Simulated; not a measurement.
# Charge state +1 of P_Zn in ZnO (P6_3mc), part 2 of 2

One charge state (+1) of a substitutional impurity in ZnO (P6_3mc), run in a cell of 72 host atoms with 1 Zn taken out and 1 P put in.

Plane-wave PAW DFT, r2SCAN; relaxation and single points of a defect supercell at fixed charge in a uniform background.

So far: The starting structure; Relaxing the atoms, r2SCAN.

## 2. Relaxing the atoms, r2SCAN (continued)

Level of this step: plane-wave PAW DFT, r2SCAN; relaxation of all atoms of a defect supercell at fixed charge in a uniform background; PAW set soft_1.

The steps of the relaxation:

```
step  energy less that of the first step (eV)  largest force component (eV/Å)
   1                                   0.0000                          1.3348
   2                                  -0.7594                          0.9508
   3                                  -1.5907                          1.3079
   4                                  -2.1976                          1.0637
   5                                  -2.4554                          1.4655
   6                                  -2.8067                          0.3201
   7                                  -2.9040                          0.1812
   8                                  -2.7895                          0.5795
   9                                  -2.9176                          0.0449
  10                                  -2.9184                          0.0288
  11                                  -2.9185                          0.0100
```

Relaxation step 8 was tried and not accepted.

The atoms that moved most (Å, from the sites as typed, ahead of the random displacement, the mean shift of all atoms taken out):

```
atom      dx      dy      dz  length
 O35   0.812  -0.469  -0.380   1.011
 O11   0.240   0.242   0.200   0.395
 O43  -0.090  -0.328   0.199   0.394
 O40  -0.165   0.095  -0.245   0.310
 O27   0.130  -0.192   0.018   0.232
 O59   0.230  -0.017   0.018   0.232
Zn46  -0.080  -0.065   0.092   0.138
Zn14   0.016   0.101   0.092   0.138
```

The largest force component ends at 0.0100 eV/Å, within the tolerance of 0.02 eV/Å. The energy fell by 2.92 eV, counted from the randomly displaced start.

Neighbours of P38 at the end:

```csv
atom,distance (Å)
O11,1.647
O43,1.647
O40,1.663
O35,2.974
Zn37,3.059
Zn70,3.248
Zn6,3.249
Zn46,3.255
Zn14,3.256
Zn13,3.261
Zn45,3.262
O36,3.297
Zn62,3.298
Zn30,3.298
Zn9,3.305
Zn41,3.305
```

## 3. Levels and charges at this geometry

Defect states can disperse in a cell of this size, so the energy is taken again at a 2×2×2 shifted mesh, on the relaxed structure. This run also reports how far each state near the gap is spread.

The sampling is now a 2×2×2 shifted mesh.

File qp1.point/input.yaml:

```yaml
crystal:
  checkpoint: "../qp1.relax.run"
  host: checkpoint
total_charge: 1
basis:
  ecutwfc: 500
  xc_grid: 2
hamiltonian:
  xc: r2scan
  pseudopotentials: { kind: paw, paw: { folder: soft_1 } }
kpoints:
  mp_grid: { grid: [2, 2, 2], shift: [0.5, 0.5, 0.5] }
scf:
  occupations: { method: fermi_dirac, width: 0.01 }
  max_iter: 60
output:
  forces: true
  eigenvalues: true
  charged_corrections:
    epsilon: [5.3, 5.3, 5.34]
    static_epsilon: [10.07, 10.07, 10.93]
    defect_position: [0.444444, 0.555556, 0.500209]
  eigenstates: { localisation: true }
  populations: true
  band_densities: [{ bands: [v1, v1] }, { bands: [c1, c1] }]
  write_density: true
  write_potential: true
  volumetric_format: npy
  elf: true
checkpoint:
  read: "../qp1.relax.run"
  write: "../qp1.point.run"
  compress: false
  write_wavefunctions: false
  write_every: 100000
```

The run is started by

```console
> dft run input.yaml --threads 4 --pin off --max-ram 15073MiB --backend cpu --events-out ev --progress --plain --runs-dir out
```

Numbers of over 12 decimals in the logs are rounded to 6 here.

The log of the run:

```text
[...]
crystal.checkpoint: the structure is that of <dir>, a `relax` run, at its step 11: its result, under r2scan at a charge of 1 e; 72 atoms read, 0 with a starting moment; crystal.structure_sha256 for this input is
[...]
Crystal: 72 atoms, lattice volume = 850.248 Å³
Basis set: ecut = 500 eV, 21561 PW (Γ), exchange–correlation on 144×144×160 points (8 copies of the dense FFT grid, shifted against one another)
Bands: 392, of which v1, the nominal top of the filled ones, is band 320 counted from 1 (319 counted from 0)
Symmetry: 1 space group operations
[...]
k-points: 4 of 8 (time reversal used)
[...]
Stability of the state it starts from, as read at its close in the unpolarized treatment: not read negative (Ritz values of 1 − χ₀K, real part plus size of imaginary part, from 1.1 to 1.4, by its mixing steps under no symmetry)
[...]
SCF iter   7: F=-137657.616248 eV  HF=-137657.616248 eV  |F-HF|=3.20e-8  |Δ(HF+E_count)|=   3.22e-8  Δρ=3.58e-6  dr2=9.15e-8  dr2_τ=7.06e-9  ethr=1.56e-11  ⟨swp⟩=12.5  Hψ=13572  notcnv=0
SCF 1 converged in 7 iterations: F = -137657.616248 eV  dr2 = 9.15e-8
[...]
SCF converged after 7 iterations
Free energy (F): -137657.616248 eV
[...]
Internal energy: -137657.616248 eV  (E = F + TS)
E sigma→0 (E₀):  -137657.616248 eV
Fermi energy:    8.266351 eV
[...]
--- Forces (eV/Å), atoms counted from 1 ---
  atom   1  Zn    -0.00862218     0.00136015    -0.00646008
  atom   2  Zn     0.01060891    -0.00468691     0.00474972
  [... 6 atoms left out ...]
  atom   9  Zn    -0.00707802     0.00359257    -0.00095059
  [... 1 atom left out ...]
  atom  11  O      0.06733292    -0.01530788     0.01040368
  [... 23 atoms left out ...]
  atom  35  O      0.02157250    -0.01242910    -0.00216235
  atom  36  O      0.01177611    -0.00929223    -0.00753235
  atom  37  Zn     0.00098945    -0.00140652     0.01118899
  atom  38  P     -0.11067173     0.06462626     0.04083468
  [... 1 atom left out ...]
  atom  40  O      0.03899616    -0.01535685    -0.10243894
  atom  41  Zn    -0.00677741     0.00714462    -0.00253552
  [... 1 atom left out ...]
  atom  43  O      0.04534617    -0.05587132     0.01957456
  [... 2 atoms left out ...]
  atom  46  Zn     0.00194338    -0.00374491     0.00690368
  [... 26 atoms left out ...]
  max |Σ_I F_I| component: 9.37e-3 eV/Å
[...]
F Makov-Payne    = n/a  (the rows are of the electrons' constant alone; dft place-levels tells what screens the charge)
[...]
--- Band table (eV) ---
[...]
[... further k-points left out ...]
--- Löwdin populations: 72 sites ---
  site symbol       q [e]
     0     Zn     10.5141
     1     Zn     10.5192
  [... 6 atoms left out ...]
     8     Zn     10.5255
  [... 1 atom left out ...]
    10      O      6.9762
  [... 23 atoms left out ...]
    34      O      7.2835
    35      O      7.2989
    36     Zn     10.5249
    37      P      3.8033
  [... 1 atom left out ...]
    39      O      6.9919
    40     Zn     10.5255
  [... 1 atom left out ...]
    42      O      6.9764
  [... 2 atoms left out ...]
    45     Zn     10.5246
  [... 26 atoms left out ...]
  spilling = 0.009234 (of n_electrons = 640.000000)
--- Band densities, each state counted as filled ---
  window                                       electrons  max residual (eV)  cut levels
  bands: [v1, v1]                               2.000000             2.1e-9           0
  bands: [c1, c1]                               2.000000             1.5e-4           0
```

Wall time 3.9 min (4 threads of Arm Neoverse V1, shared host); peak memory 7.3 GiB.

Under r2SCAN at a 2×2×2 shifted mesh the largest force component on this structure is 0.11 eV/Å, so it isn't at rest in these settings.

From eigenstates.tsv, first k-point; energies on the run's zero. The participation number counts the atoms that a state is spread over, of 72; bands count from 0.

```
spin  band  energy (eV)  occupation  participation  largest share on  share
both   314        6.534        2.00           49.4               O59   0.05
both   315        6.585        2.00           45.7               O27   0.06
both   316        6.677        2.00           21.2               O35   0.16
both   317        6.726        2.00           45.8               O35   0.06
both   318        6.882        2.00           12.5               O35   0.21
both   319        7.478        2.00            4.9               O35   0.38
both   320        9.579        0.00           69.7              Zn70   0.02
both   321       10.306        0.00           53.8              Zn34   0.04
both   322       10.441        0.00           60.8              Zn29   0.03
both   323       10.745        0.00           58.9               Zn9   0.04
both   324       11.149        0.00           45.1               P38   0.05
```

Under r2SCAN at the first k-point of a 2×2×2 shifted mesh, the highest filled state is spread over 5 of 72 atoms, and the lowest empty one, 2.10 eV above it, is spread over 70 of 72 atoms.

Löwdin populations of the atoms near the centre, and their excess over far atoms of the same element, which can also hold differences between inequivalent host sites (the log counts sites from 0):

```
atom  distance from the centre (Å)  electrons  excess
 P38                          0.10      3.803       -
 O43                          1.60      6.976  -0.334
 O11                          1.60      6.976  -0.334
 O40                          1.75      6.992  -0.318
 O35                          2.98      7.283  -0.027
Zn37                          3.16     10.525   0.008
 O36                          3.21      7.299  -0.011
Zn41                          3.22     10.525   0.009
```

Smooth density of the highest filled band in the ac plane at fractional y = 0.556, through the centre, with atoms of Zn and O and P within 0.45 Å of it.

Ten steps, logarithmic in the rise over the least value, from '0' (0.00 Å⁻³) to '9' (0.22 Å⁻³), each cell a mean:
```
000000000000000000001100000
000000000000000000000000000
000000000000000000000000000
000000000000000000000000000
000000000111000000000000000
112110001233100000000000000
134441002466321000001110000
134551002468963000012220000
001220001128972010000000000
000000000025534431000000000
012311110012478752001211000
115741220222599852014652000
103432331223799741013540000
001112320104787520110000000
000011110003454301110000000
000000000001222000000000000
000000000000000000000000000
000000000000000000000000000
001110000002100000003310000
001100000001220000002410000
000000000000110000000110000
000000000000000000000000000
000000000000000000000000000
001100000001100000001100000
```
Columns run along a (9.7 Å), rows up along c (10.4 Å). Atoms in or near the plane, at fractional coordinates: Zn at (0.11, 0.00), O at (0.11, 0.19), Zn at (0.12, 0.51), O at (0.11, 0.70), Zn at (0.44, 0.00), O at (0.45, 0.19), P at (0.45, 0.51), O at (0.43, 0.67), Zn at (0.78, 0.99), O at (0.78, 0.18), Zn at (0.78, 0.50), O at (0.78, 0.69).

Smooth density of the lowest empty band in the ac plane at fractional y = 0.556, through the centre, with atoms of Zn and O and P within 0.45 Å of it.

Values in units of 1e-2 Å⁻³, 13 rows by 16 columns, each cell a mean:
```
0.1 0.2 0.2 0.1 0.1 0.1 0.2 0.3 0.2 0.1 0.1 0.2 0.4 0.2 0.1 0.1
0.1 0.2 0.2 0.2 0.1 0.1 0.3 0.3 0.2 0.1 0.1 0.2 0.3 0.3 0.1 0.1
0.1 0.1 0.1 0.2 0.3 0.2 0.1 0.1 0.3 0.4 0.3 0.2 0.1 0.1 0.3 0.3
0.1 1.7 0.8 0.1 0.2 0.1 1.3 0.8 0.2 0.3 0.2 0.3 2.0 0.5 0.1 0.2
0.1 0.6 0.2 0.1 0.1 0.1 1.3 1.0 0.1 0.1 0.1 0.1 0.9 0.3 0.1 0.2
0.2 0.1 0.1 0.1 0.1 0.2 0.3 0.2 0.6 0.2 0.1 0.1 0.1 0.2 0.2 0.2
0.1 0.1 0.1 0.1 0.1 0.2 0.2 0.8 2.0 0.5 0.1 0.1 0.5 0.2 0.2 0.1
0.0 0.1 0.1 0.1 0.1 0.1 0.1 0.5 0.6 0.1 0.0 0.1 0.1 0.2 0.1 0.1
0.1 0.1 0.1 0.2 0.2 0.2 0.1 0.1 0.1 0.1 0.1 0.1 0.1 0.2 0.2 0.2
0.1 0.3 0.3 0.2 0.4 0.3 0.2 0.2 0.1 0.2 0.2 0.1 0.2 0.1 0.2 0.3
0.1 1.6 1.9 0.1 0.2 0.1 1.1 2.5 0.4 0.2 0.1 0.3 2.1 0.9 0.1 0.2
0.2 0.1 0.2 0.2 0.2 0.2 0.1 0.2 0.1 0.2 0.2 0.1 0.4 0.2 0.1 0.2
0.2 0.3 0.3 0.3 0.2 0.2 0.2 0.3 0.3 0.2 0.2 0.2 0.3 0.2 0.2 0.2
```
Columns run along a (9.7 Å), rows up along c (10.4 Å). Atoms in or near the plane, at fractional coordinates: Zn at (0.11, 0.00), O at (0.11, 0.19), Zn at (0.12, 0.51), O at (0.11, 0.70), Zn at (0.44, 0.00), O at (0.45, 0.19), P at (0.45, 0.51), O at (0.43, 0.67), Zn at (0.78, 0.99), O at (0.78, 0.18), Zn at (0.78, 0.50), O at (0.78, 0.69).

Valence density in the ac plane at fractional y = 0.556, through the centre, with atoms of Zn and O and P within 0.45 Å of it. It is the smooth field of the valence electrons, not physical close to the nuclei.

Ten steps, logarithmic in the rise over the least value, from '0' (0 e/Å³) to '9' (28 e/Å³), each cell a mean:
```
137741111137852111148952111
112211111112321111113321111
000000010000000111000000010
000000000000000000000000000
000000000000000000000000000
123321111011100011112221111
146652111134421111135642111
146652000256641000246752100
124431000246531000134531000
012210000123321000012210000
025641000122222100013531000
148972112221022100037973100
136752123321122100036973111
112211122211111000012431111
000000011100000000000000000
000000000000000000000000000
000000000000000000000000000
123321111113321111112221111
135652111135652111135542111
136652100136653100136753100
024431000024431000124542000
012210000012210000012221000
135631000025531000024431000
159962100149972100148962100
```
Columns run along a (9.7 Å), rows up along c (10.4 Å). Atoms in or near the plane, at fractional coordinates: Zn at (0.11, 0.00), O at (0.11, 0.19), Zn at (0.12, 0.51), O at (0.11, 0.70), Zn at (0.44, 0.00), O at (0.45, 0.19), P at (0.45, 0.51), O at (0.43, 0.67), Zn at (0.78, 0.99), O at (0.78, 0.18), Zn at (0.78, 0.50), O at (0.78, 0.69).

From the caveats of place-levels on the r2SCAN run of this state at a 2×2×2 shifted mesh, each cut to its opening words:

- charge +1: it parts from the run at its places by a charge that spreads by about 3.5 Å along one vector (1.5 Å or more is wide), by its potential at epsilon [5.3, 5.3, [...]
- charge +1: the far atoms show a dipole or second moment of the defect's charge, for which the correction takes or leaves out 0.11 eV: further moments aren't read, and the [...]
- charge +1: its displacements don't fall off away from the defect: farther atoms stand 0.048 Å off the host's places

## 4. Results

```
charge                                                                 : +1
total moment                                                           : none, the run has no spin polarisation
energy gained in the first finished relaxation of this state as set up : 2.92 eV, from the randomly displaced start
largest displacement from the ideal sites                              : 1.01 Å
neighbours of P38                                                      : O 1.65, O 1.65, O 1.66, O 2.97, Zn 3.06, Zn 3.25, Zn 3.25, Zn 3.26, Zn 3.26, Zn 3.26, Zn 3.26, O 3.30, Zn 3.30, Zn 3.30 Å
move of P38 off its site                                               : 0.09 Å
highest filled state at the first k-point                              : spread over 5 of 72 atoms
lowest empty state at the first k-point                                : 2.10 eV above it, spread over 70 of 72 atoms
```

In words: At charge +1 the cell relaxes by 2.92 eV from its start (a figure that depends in part on that start) in its first finished relaxation; after the last one (r2SCAN) atoms stand up to 1.01 Å from the ideal sites; at the first k-point the highest filled state is spread over 5 of 72 atoms and the lowest empty one lies 2.10 eV above it. place-levels (r2SCAN) holds charge +1 at 0 μB, and puts (+2/+1) at 2.52 eV (no change of the lowest state) and (+1/0) at 1.26 eV (with band filling) (no change of the lowest state) above the valence top, with a gap of 1.23 eV. The energy fell by 2.918 eV from the randomly displaced start; against the sites as typed, O35 ends farthest off, by 1.01 Å, once the mean shift is taken out. Against a neutral run at the same places, place-levels reads the difference in charge as wide (3.45 Å where it is widest against the cell, wide from 1.46 Å); the carrier so read can be that of either run. What this leaves open: r2SCAN makes the gap too small and tends to spread out bound carriers; force components of up to 0.11 eV/Å remain in a run at the final settings.

[Logs are printed without paths, hosts, clocks, repeated set-up lines and the standing remarks that a program may print on its own settings, such as how far it seeks lower states.]

[Hosts, paths, dates, database ids (printed as entryN), source tags and the programs' standing remarks are cut or masked in the printed files.]

[A defect's name tells the site on which it was built; relaxed atoms can leave that site.]

[For some hosts the program warned that the k-mesh of the response run may be too coarse for force constants and the static dielectric constant; such warnings are not shown here.]
